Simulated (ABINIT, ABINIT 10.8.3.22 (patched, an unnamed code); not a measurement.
# Ba2H3I (P-3m1): changed settings of a GW run in ABINIT

A base run on Ba2H3I (P-3m1), then changed inputs.

Method: LDA and many-body steps on it, plane waves, in ABINIT 10.8.3.22 (patched build).

## Step 1: Set-up

It takes space group P-3m1 (No. 164, trigonal). The conventional cell has a = 4.536 Å, b = 4.536 Å, c = 8.120 Å, α = 90.00°, β = 90.00°, γ = 120.00°. Nearest to Ba lie 7 H at 2.64 to 3.02 Å and 3 I at 3.66 Å. H has 4 Ba at 2.64 to 2.67 Å nearest. H has 6 H at 2.87 Å and 6 Ba at 3.02 Å nearest. I has 6 Ba at 3.66 Å nearest. Farther neighbours and most contacts between anions are not listed.

The cell and positions are those that the Materials Project relaxed with its own functionals (PBE, PBE+U or r2SCAN), kept fixed. Spin-orbit coupling is left out unless a step names it.

## Step 2: Screening, 3×3×1 mesh, 110 bands, screening to 114.3 eV

This step: ABINIT 10.8.3.22 (patched build); RPA screening on LDA, plane waves, norm-conserving pseudopotentials.

The RPA dielectric matrix is built and inverted for each q.

Contents of run.abi:

```
acell 3*1.0 Angstrom
rprim 
  4.536403231722 0.000000000020 0.000000000000
  -2.268201615878 3.928640440471 0.000000000000
  0.000000000000 0.000000000000 8.119554120000
ntypat 3
znucl 56 1 53
natom 6
typat 1 1 2 2 2 3
xred 
  0.666666666667 0.333333333333 0.684719380000
  0.333333333333 0.666666666667 0.315280620000
  0.666666666667 0.333333333333 0.356100520000
  0.333333333333 0.666666666667 0.643899480000
  0.000000000000 0.000000000000 0.500000000000
  0.000000000000 0.000000000000 0.000000000000
pp_dirpath "pseudos"
pseudos "Ba.upf, H.upf, I.upf"
ecut 31
ngkpt 3 3 1
nshiftk 1
shiftk 0 0 0
kptopt 1
chksymbreak 0
istwfk *1
occopt 1
irdwfk 1
optdriver 3
nband 110
ecuteps 4.2
inclvkb 2
awtr 1
symchi 1
indata_prefix "in"
outdata_prefix "out"
tmpdata_prefix "tmp"
```

Run with:

```
> abinit run.abi > log
```

The log of the run:

```text
.Version 10.8.3.22 of ABINIT. v10.8.2 released Aug 2026.

 Symmetries : space group P-3 m 1 (#164); Bravais hP (primitive hexag.)
[... echo of the input left out ...]
== DATASET  1 ==================================================================
-   mpi_nproc: 1, omp_nthreads: -1 (-1 if OMP is not activated)

--- !DatasetInfo
iteration_state: {dtset: 1, }
dimensions: {natom: 6, nkpt: 3, mband: 110, nsppol: 1, nspinor: 1, nspden: 1, mpw: 8061, }
cutoff_energies: {ecut:  31.0, pawecutdg:  -1.0, }
electrons: {nelect:   3.00000000E+01, charge:   0.00000000E+00, occopt:   1.00000000E+00, tsmear:   1.00000000E-02, }

 SCREENING: Calculation of the susceptibility and dielectric matrices

 Based on a program developped by R.W. Godby, V. Olevano, G. Onida, and L. Reining.
 Incorporated in ABINIT by V. Olevano, G.-M. Rignanese, and M. Torrent.
.Using double precision arithmetic ; gwpc =  8

[... cell and pseudopotentials left out ...]
--------------------------------------------------------------------------------

 ==== K-mesh for the wavefunctions ====
 Number of points in the irreducible wedge :     3
[... list of points left out ...]
 Together with 12 symmetry operations and time-reversal symmetry
 yields     9 points in the full Brillouin Zone.

 ==== Q-mesh for the screening function ====
 Number of points in the irreducible wedge :     3
[... list of points left out ...]
 Together with 12 symmetry operations and time-reversal symmetry
 yields     9 points in the full Brillouin Zone.

 setmesh: FFT mesh size selected  =    25x   25x   54
          total number of points  =        33750

 vcoul_init : cutoff-mode = AUXILIARY_FUNCTION
 q-points for optical limit:   1
     1)      0.000010    0.000020    0.000030

- screening: taking advantage of time-reversal symmetry
- Maximum band index for partially occupied states nbvw = 15
- Remaining bands to be divided among processors   nbcw = 95
- Number of bands treated by each node ~95

 Number of electrons calculated from density =   30.0000; Expected =   30.0000
 average of density, n =  0.030721
 r_s =    1.9807
 omega_plasma =   16.9073 [eV]

 calculating chi0 at frequencies [eV] :
  1    0.000000E+00    0.000000E+00
  2    0.000000E+00    1.690732E+01

--------------------------------------------------------------------------------
  q-point number  1        q = ( 0.000000, 0.000000, 0.000000) [r.l.u.]
--------------------------------------------------------------------------------
[... chi0 elements left out ...]
 For q-point:  0.000010 0.000020 0.000030
  dielectric constant =   4.9507
  dielectric constant without local fields =   5.6624

  Average fulfillment of the sum rule on Im[epsilon] for q-point    1 :     84.30  [%]
[... wings left out ...]
  q-point number  2        q = ( 0.333333, 0.000000, 0.000000) [r.l.u.]
--------------------------------------------------------------------------------
[... chi0 elements left out ...]
  Average fulfillment of the sum rule on Im[epsilon] for q-point    2 :     88.95  [%]

 [... 1 further q-points ...]
```

Run time: 29 s. Hardware: 1 MPI rank of Arm Neoverse V2, shared host; peak memory 0.33 GiB.

Numbers from this step:

```
ε∞ with local fields, on this mesh, along the program's q direction : 4.951
the same without local fields                                       : 5.662
plasma frequency                                                    : 16.91 eV
plane waves in the screening matrix                                 : 387
```

Local fields lower ε∞ by 13 %. On a Γ-centred mesh this coarse the value itself is usually too large, while a short band sum pulls it down.

## Step 3: Base

The self-energy is evaluated for the states that the input lists, and the levels follow from it, in one-shot runs by the linearised quasiparticle equation.

This step: G0W0 on LDA, plane waves, norm-conserving pseudopotentials.

Changes to run.abi since step 2:

```diff
@@ -27,8 +27,17 @@
 irdwfk 1
-optdriver 3
+optdriver 4
 nband 110
+gwcalctyp 0
+ecutsigx 31
+symsigma 1
+nkptgw 2
+kptgw 
+  0.0000000000 0.0000000000 0.0000000000
+  0.3333333333 0.3333333333 0.0000000000
+bdgw 
+  14 18
+  14 17
 ecuteps 4.2
-inclvkb 2
-awtr 1
-symchi 1
+irdscr 1
+ppmodel 1
 indata_prefix "in"
```

Run with:

```
> abinit run.abi > log
```

The log of the run:

```text
.Version 10.8.3.22 of ABINIT. v10.8.2 released Aug 2026.

 Symmetries : space group P-3 m 1 (#164); Bravais hP (primitive hexag.)
[... echo of the input left out ...]
== DATASET  1 ==================================================================
-   mpi_nproc: 1, omp_nthreads: -1 (-1 if OMP is not activated)

--- !DatasetInfo
iteration_state: {dtset: 1, }
dimensions: {natom: 6, nkpt: 3, mband: 110, nsppol: 1, nspinor: 1, nspden: 1, mpw: 8061, }
cutoff_energies: {ecut:  31.0, pawecutdg:  -1.0, }
electrons: {nelect:   3.00000000E+01, charge:   0.00000000E+00, occopt:   1.00000000E+00, tsmear:   1.00000000E-02, }

 SIGMA: Calculation of the GW corrections

 Based on a program developped by R.W. Godby, V. Olevano, G. Onida, and L. Reining.
 Incorporated in ABINIT by V. Olevano, G.-M. Rignanese, and M. Torrent.
.Using double precision arithmetic ; gwpc =  8

[... cell and pseudopotentials left out ...]
--------------------------------------------------------------------------------

 ==== K-mesh for the wavefunctions ====
 Number of points in the irreducible wedge :     3
[... list of points left out ...]
 Together with 12 symmetry operations and time-reversal symmetry
 yields     9 points in the full Brillouin Zone.

 ==== Q-mesh for screening function ====
 Number of points in the irreducible wedge :     3
[... list of points left out ...]
 Together with 12 symmetry operations and time-reversal symmetry
 yields     9 points in the full Brillouin Zone.

 vcoul_init : cutoff-mode = AUXILIARY_FUNCTION
 q-points for optical limit:   1
     1)      0.000010    0.000020    0.000030
 setmesh: FFT mesh size selected  =    40x   40x   80
          total number of points  =       128000

 Number of electrons calculated from density =   30.0000; Expected =   30.0000
 average of density, n =  0.030721
 r_s =    1.9807
 omega_plasma =   16.9073 [eV]

 === KS Band Gaps ===
  >>>> For spin  1
   Minimum direct gap =   2.4719 [eV], located at k-point      :   0.0000  0.0000  0.0000
   Fundamental gap    =   2.3089 [eV], Top of valence bands at :   0.0000  0.0000  0.0000
                                       Bottom of conduction at :   0.3333  0.3333  0.0000
 SIGMA fundamental parameters:
 PLASMON POLE MODEL  1
 number of plane-waves for SigmaX                 8055
 number of plane-waves for SigmaC and W            387
 number of plane-waves for wavefunctions          8055
 number of bands                                   110
 number of independent spin polarizations            1
 number of spinorial components                      1
 number of k-points in IBZ                           3
 number of q-points in IBZ                           3
 number of symmetry operations                      12
 number of k-points in BZ                            9
 number of q-points in BZ                            9
 number of frequencies for dSigma/dE                 9
 frequency step for dSigma/dE [eV]                0.25
 number of omega for Sigma on real axis              0
 max omega for Sigma on real axis  [eV]           0.00
 zcut for avoiding poles [eV]                     0.10

 EPSILON^-1 parameters (SCR file):
 dimension of the eps^-1 matrix on file            387
 dimension of the eps^-1 matrix used               387
 number of plane-waves for wavefunctions          8055
 number of bands                                   110
 number of q-points in IBZ                           3
 number of frequencies                               2
 number of real frequencies                          1
 number of imag frequencies                          1

 matrix elements of self-energy operator (all in [eV])

 Perturbative Calculation

--- !SelfEnergy_ee
iteration_state: {dtset: 1, }
kpoint     : [   0.000,    0.000,    0.000, ]
spin       : 1
KS_gap     :    2.472
QP_gap     :    3.992
Delta_QP_KS:    1.520
data: !SigmaeeData |
     Band     E0 <VxcDFT>   SigX SigC(E0)      Z dSigC/dE  Sig(E)    E-E0       E
       14   1.709 -10.744 -13.929   2.295   0.772  -0.295 -11.431  -0.687   1.022
       15   3.886 -10.469 -13.064   1.772   0.775  -0.290 -11.108  -0.638   3.248
       16   6.358  -8.401  -3.923  -3.403   0.820  -0.220  -7.519   0.882   7.240
       17   6.437  -9.533  -4.745  -3.466   0.813  -0.230  -8.458   1.076   7.512
       18   6.437  -9.533  -4.745  -3.466   0.813  -0.230  -8.458   1.076   7.512

--- !SelfEnergy_ee
iteration_state: {dtset: 1, }
kpoint     : [   0.333,    0.333,    0.000, ]
spin       : 1
KS_gap     :    4.127
QP_gap     :    5.802
Delta_QP_KS:    1.675
data: !SigmaeeData |
     Band     E0 <VxcDFT>   SigX SigC(E0)      Z dSigC/dE  Sig(E)    E-E0       E
       14   2.068 -10.852 -14.136   2.365   0.772  -0.296 -11.561  -0.709   1.360
       15   2.068 -10.852 -14.136   2.365   0.772  -0.296 -11.561  -0.709   1.360
       16   6.195  -8.824  -4.202  -3.437   0.816  -0.226  -7.858   0.966   7.161
       17   6.195  -8.824  -4.202  -3.437   0.816  -0.226  -7.858   0.966   7.161

== END DATASET(S) ==============================================================
================================================================================

 -outvars: echo values of variables after computation  --------
           etotal      0.0000000000E+00
            nband         110
             nkpt           3
          spgroup         164
 [... the other variables as echoed above ...]

 Calculation completed.
```

The job ended after 22 s (1 MPI rank; peak memory 0.32 GiB).

Numbers from this step:

- G0W0 gap on the points computed: 3.913 eV
- starting gap on the mesh: 2.309 eV
- k of the valence top: 0, 0, 0
- k of the conduction bottom: 0.3333, 0.3333, 0
- Z at the valence top: 0.775
- Z at the conduction bottom: 0.816
- least direct G0W0 gap on the computed points: 3.992 eV

The gap on the mesh goes from 2.31 eV to 3.91 eV, a correction of +1.60 eV.

## Step 4: No symmetry in the self-energy

Changes to run.abi since step 3:

```diff
@@ -31,3 +31,3 @@
 ecutsigx 31
-symsigma 1
+symsigma 0
 nkptgw 2
```

Run with:

```
> abinit run.abi > log
```

The log of the run:

```text
.Version 10.8.3.22 of ABINIT. v10.8.2 released Aug 2026.

 Symmetries : space group P-3 m 1 (#164); Bravais hP (primitive hexag.)
[... echo of the input left out ...]
== DATASET  1 ==================================================================
-   mpi_nproc: 1, omp_nthreads: -1 (-1 if OMP is not activated)

--- !DatasetInfo
iteration_state: {dtset: 1, }
dimensions: {natom: 6, nkpt: 3, mband: 110, nsppol: 1, nspinor: 1, nspden: 1, mpw: 8061, }
cutoff_energies: {ecut:  31.0, pawecutdg:  -1.0, }
electrons: {nelect:   3.00000000E+01, charge:   0.00000000E+00, occopt:   1.00000000E+00, tsmear:   1.00000000E-02, }

 SIGMA: Calculation of the GW corrections

 Based on a program developped by R.W. Godby, V. Olevano, G. Onida, and L. Reining.
 Incorporated in ABINIT by V. Olevano, G.-M. Rignanese, and M. Torrent.
.Using double precision arithmetic ; gwpc =  8

[... cell and pseudopotentials left out ...]
--------------------------------------------------------------------------------

 ==== K-mesh for the wavefunctions ====
 Number of points in the irreducible wedge :     3
[... list of points left out ...]
 Together with 12 symmetry operations and time-reversal symmetry
 yields     9 points in the full Brillouin Zone.

 ==== Q-mesh for screening function ====
 Number of points in the irreducible wedge :     3
[... list of points left out ...]
 Together with 12 symmetry operations and time-reversal symmetry
 yields     9 points in the full Brillouin Zone.

 vcoul_init : cutoff-mode = AUXILIARY_FUNCTION
 q-points for optical limit:   1
     1)      0.000010    0.000020    0.000030
 setmesh: FFT mesh size selected  =    40x   40x   80
          total number of points  =       128000

 Number of electrons calculated from density =   30.0000; Expected =   30.0000
[...]
number of omega for Sigma on real axis              0
 max omega for Sigma on real axis  [eV]           0.00
 zcut for avoiding poles [eV]                     0.10

 EPSILON^-1 parameters (SCR file):
 dimension of the eps^-1 matrix on file            387
 dimension of the eps^-1 matrix used               387
 number of plane-waves for wavefunctions          8055
 number of bands                                   110
 number of q-points in IBZ                           3
 number of frequencies                               2
 number of real frequencies                          1
 number of imag frequencies                          1

 matrix elements of self-energy operator (all in [eV])

 Perturbative Calculation

--- !SelfEnergy_ee
iteration_state: {dtset: 1, }
kpoint     : [   0.000,    0.000,    0.000, ]
spin       : 1
KS_gap     :    2.472
QP_gap     :    3.992
Delta_QP_KS:    1.520
data: !SigmaeeData |
     Band     E0 <VxcDFT>   SigX SigC(E0)      Z dSigC/dE  Sig(E)    E-E0       E
       14   1.709 -10.744 -13.929   2.295   0.772  -0.295 -11.431  -0.687   1.022
       15   3.886 -10.469 -13.064   1.772   0.775  -0.290 -11.108  -0.638   3.248
       16   6.358  -8.401  -3.923  -3.403   0.820  -0.220  -7.519   0.882   7.240
[...]
--- !SelfEnergy_ee
iteration_state: {dtset: 1, }
kpoint     : [   0.333,    0.333,    0.000, ]
spin       : 1
KS_gap     :    4.127
QP_gap     :    5.802
Delta_QP_KS:    1.675
data: !SigmaeeData |
     Band     E0 <VxcDFT>   SigX SigC(E0)      Z dSigC/dE  Sig(E)    E-E0       E
[...]
16   6.195  -8.824  -4.202  -3.437   0.816  -0.226  -7.858   0.966   7.161
       17   6.195  -8.824  -4.202  -3.437   0.816  -0.226  -7.858   0.966   7.161

== END DATASET(S) ==============================================================
================================================================================

 -outvars: echo values of variables after computation  --------
           etotal      0.0000000000E+00
            nband         110
             nkpt           3
          spgroup         164
 [... the other variables as echoed above ...]

 Calculation completed.
```

It took 54 s on 1 MPI rank; peak memory 0.32 GiB.

This step gave:

- G0W0 gap on the points computed: 3.913 eV
- starting gap on the mesh: 2.309 eV
- k of the valence top: 0, 0, 0
- k of the conduction bottom: 0.3333, 0.3333, 0
- Z at the valence top: 0.775
- Z at the conduction bottom: 0.816
- least direct G0W0 gap on the computed points: 3.992 eV

Against G0W0 in ABINIT (3×3×1 mesh, 110 bands, screening to 114.3 eV, Godby-Needs plasmon pole), the gap moves by +0.000 eV.

[end of part 1 of 2]

[Paths, hosts, dates, memory and timing lines, banners, echoed tables and standing remarks are left out of the program output.]

[Logs are printed without paths, hosts, clocks, repeated set-up lines and the standing remarks that a program may print on its own settings, such as how far it seeks lower states.]

[Runs of the session that timed out or met a known fault of the program may be left out.]

[Hosts, paths, dates, database ids (printed as entryN), source tags and the programs' standing remarks are cut or masked in the printed files.]

[G0W0 gaps are taken among the corrected bands and points alone; a level outside them can change the order at an edge.]

[Where the unnamed code stands beside ABINIT at settings called matched, ABINIT's density can come from a denser mesh and the files from another edition; pairs whose starting gaps differed by over 0.03 eV were left out, so agreement reads better than it is.]
